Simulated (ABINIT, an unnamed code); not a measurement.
KCdF3 (Pm-3m), treated twice.

Symmetry: Pm-3m, No. 221, cubic system. The conventional cell has a = 4.382 Å, b = 4.382 Å, c = 4.382 Å, α = 90.00°, β = 90.00°, γ = 90.00°. K has 12 F at 3.10 Å nearest. Nearest to Cd lie 6 F at 2.19 Å. F has 2 Cd at 2.19 Å and 4 K at 3.10 Å nearest. Farther neighbours and most contacts between anions are not listed.

```cif
data_structure
_symmetry_space_group_name_H-M 'P 1'
_symmetry_Int_Tables_number 1
_cell_length_a 4.3821
_cell_length_b 4.3821
_cell_length_c 4.3821
_cell_angle_alpha 90.000
_cell_angle_beta 90.000
_cell_angle_gamma 90.000
_cell_volume 84.15
loop_
_atom_site_label
_atom_site_type_symbol
_atom_site_fract_x
_atom_site_fract_y
_atom_site_fract_z
_atom_site_occupancy
K1 K 0.00000 0.00000 0.00000 1
Cd2 Cd 0.50000 0.50000 0.50000 1
F3 F 0.00000 0.50000 0.50000 1
F4 F 0.50000 0.00000 0.50000 1
F5 F 0.50000 0.50000 0.00000 1
```

The cell and positions are those that the Materials Project relaxed with its own functionals (PBE, PBE+U or r2SCAN), kept fixed.

The first (ABINIT, G0W0 on LDA, norm-conserving files, 2×2×2 mesh, 80 bands, screening to 114.3 eV, Godby-Needs plasmon pole) moved the gap on the mesh from 2.83 eV to 6.32 eV.

What gap does the second give (ABINIT, one-shot COHSEX on LDA, norm-conserving files, 2×2×2 mesh, 80 bands, screening to 114.3 eV, static)?

7.31 eV, that is +0.99 eV from the first. The static limit lacks the factor Z and usually overshoots.

In the one-shot COHSEX run levels were corrected at 2 k points alone, so a gap called «on the mesh» is the least over those, and an edge elsewhere would be missed.

The 2×2×2 mesh is coarse for this cell, which bears on the long-range parts of exchange and screening.

Wall times in the study that this comes from, which may hold more runs than are used here (ABINIT, LDA, KCdF3, 5 atoms, cutoff 47 Ha), all on 4 MPI ranks of Arm Neoverse N1, shared host:

| run | k-mesh | bands | screening cutoff | frequencies | wall time |
| --- | --- | --- | --- | --- | --- |
| SCF | 6×6×6 | – | – | – | 2.1 min |
| states at fixed density | 2×2×2 | 177 | – | – | 2.1 min |
| screening | 2×2×2 | 80 | 4.2 Ha | plasmon pole | 27 s |
| G0W0 self-energy | 2×2×2 | 80 | 4.2 Ha | plasmon pole | 12 s |
| one-shot COHSEX self-energy | 2×2×2 | 80 | 4.2 Ha | – | 7 s |

Each time is that of one step. Some steps read the files of earlier runs, which need not all be listed here.

[Paths, hosts, dates, memory and timing lines, banners, echoed tables and standing remarks are left out of the program output.]

[Logs are printed without paths, hosts, clocks, repeated set-up lines and the standing remarks that a program may print on its own settings, such as how far it seeks lower states.]

[Runs of the session that timed out or met a known fault of the program may be left out.]

[Hosts, paths, dates, database ids (printed as entryN), source tags and the programs' standing remarks are cut or masked in the printed files.]

[G0W0 gaps are taken among the corrected bands and points alone; a level outside them can change the order at an edge.]

[Where the unnamed code stands beside ABINIT at settings called matched, ABINIT's density can come from a denser mesh and the files from another edition; pairs whose starting gaps differed by over 0.03 eV were left out, so agreement reads better than it is.]
